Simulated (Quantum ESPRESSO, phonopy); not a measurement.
# Ti: static energy against volume, fitted and tested on a withheld row

System: Ti, 2 Ti in the cell, space group P6_3/mmc. From the study “Ti (P6_3/mmc): phonons against volume”.

Method: DFT PBEsol, scalar-relativistic, plane waves, GBRV ultrasoft pseudopotentials (Quantum ESPRESSO 7.5). Settings shared by all rows: cutoff 40 Ry. The q-mesh is coarse, and the expansion can converge slowly with it.

The table, with one value held back:

```csv
volume (Å³/atom),static energy (meV/atom)
16.21,5.96
16.461,1.48
16.712,0.00
16.962,1.34
17.213,?
17.547,14.36
```

Q: What static energy should the row at volume = 17.213 Å³/atom hold? Fit a suitable law to the other rows.

**Law.** Energy against volume follows the Birch–Murnaghan form, which is a polynomial in the Eulerian strain: second order (which fixes B′ at 4), a parabola in t = (V/16.962)^(−2/3) − 1. In symbols, E = c0 + c1 t + c2 t², with static energy in meV/atom.

**Fit.** Least squares on 5 rows gives c0 = 1.3521, c1 = -273.269 and c2 = 13804.8.

```csv
volume (Å³/atom),t,computed,fit,computed − fit
16.21,0.030693,5.96,5.970,-0.010
16.461,0.020189,1.48,1.462,0.018
16.712,0.0099482,0.00,0.000,0.000
16.962,0,1.34,1.352,-0.012
17.547,-0.022351,14.36,14.357,0.003
```

The slope vanishes at t = 0.009898, so the minimum lies at V = 16.962 × (1 + t)^(−3/2) = 16.71 Å³/atom. There B = V d²E/dV² = (4/9)(1 + t)² (d²E/dt²) / V = 120 GPa.

**Prediction.** At volume = 17.213 Å³/atom, t = -0.0097451, so the law predicts 5.326 meV/atom. The computed value is 5.30 meV/atom, 0.026 below the prediction. The row lies between fitted rows, so this is an interpolation. The miss is 2.4 times the rms residual of the fit, 0.011.

Measured cost of this study's runs, whether or not they are used above (Quantum ESPRESSO's pw.x, PBEsol, Ti, cutoff 40 Ry), all on 8 MPI ranks of Arm Neoverse V2, shared host:

| run | atoms | k-mesh | supercell | runs | wall time |
| --- | --- | --- | --- | --- | --- |
| SCF | 2 | 9×9×4 | – | 1 | 2.1 s |
| cell relaxation | 2 | 15×15×8 | – | 1 | 37 s |
| SCF | 2 | 16×16×8 | – | 6 | 6.7 to 7.4 s each |
| SCF | 16 in the unit cell | 6×6×4 | 2×2×2 | 5 | 20 to 30 min each |
| cell relaxation | 2 | 16×16×8 | – | 5 | 21 to 27 s each |
| SCF | 16 in the unit cell | 7×7×4 | 2×2×2 | 1 | 26 min |

[Logs are printed without paths, hosts, clocks, repeated set-up lines and the standing remarks that a program may print on its own settings, such as how far it seeks lower states.]

[Hosts, paths, dates, database ids (printed as entryN), source tags and the programs' standing remarks are cut or masked in the printed files.]

[A step with changed settings may run another functional than the one named; its input shows which.]
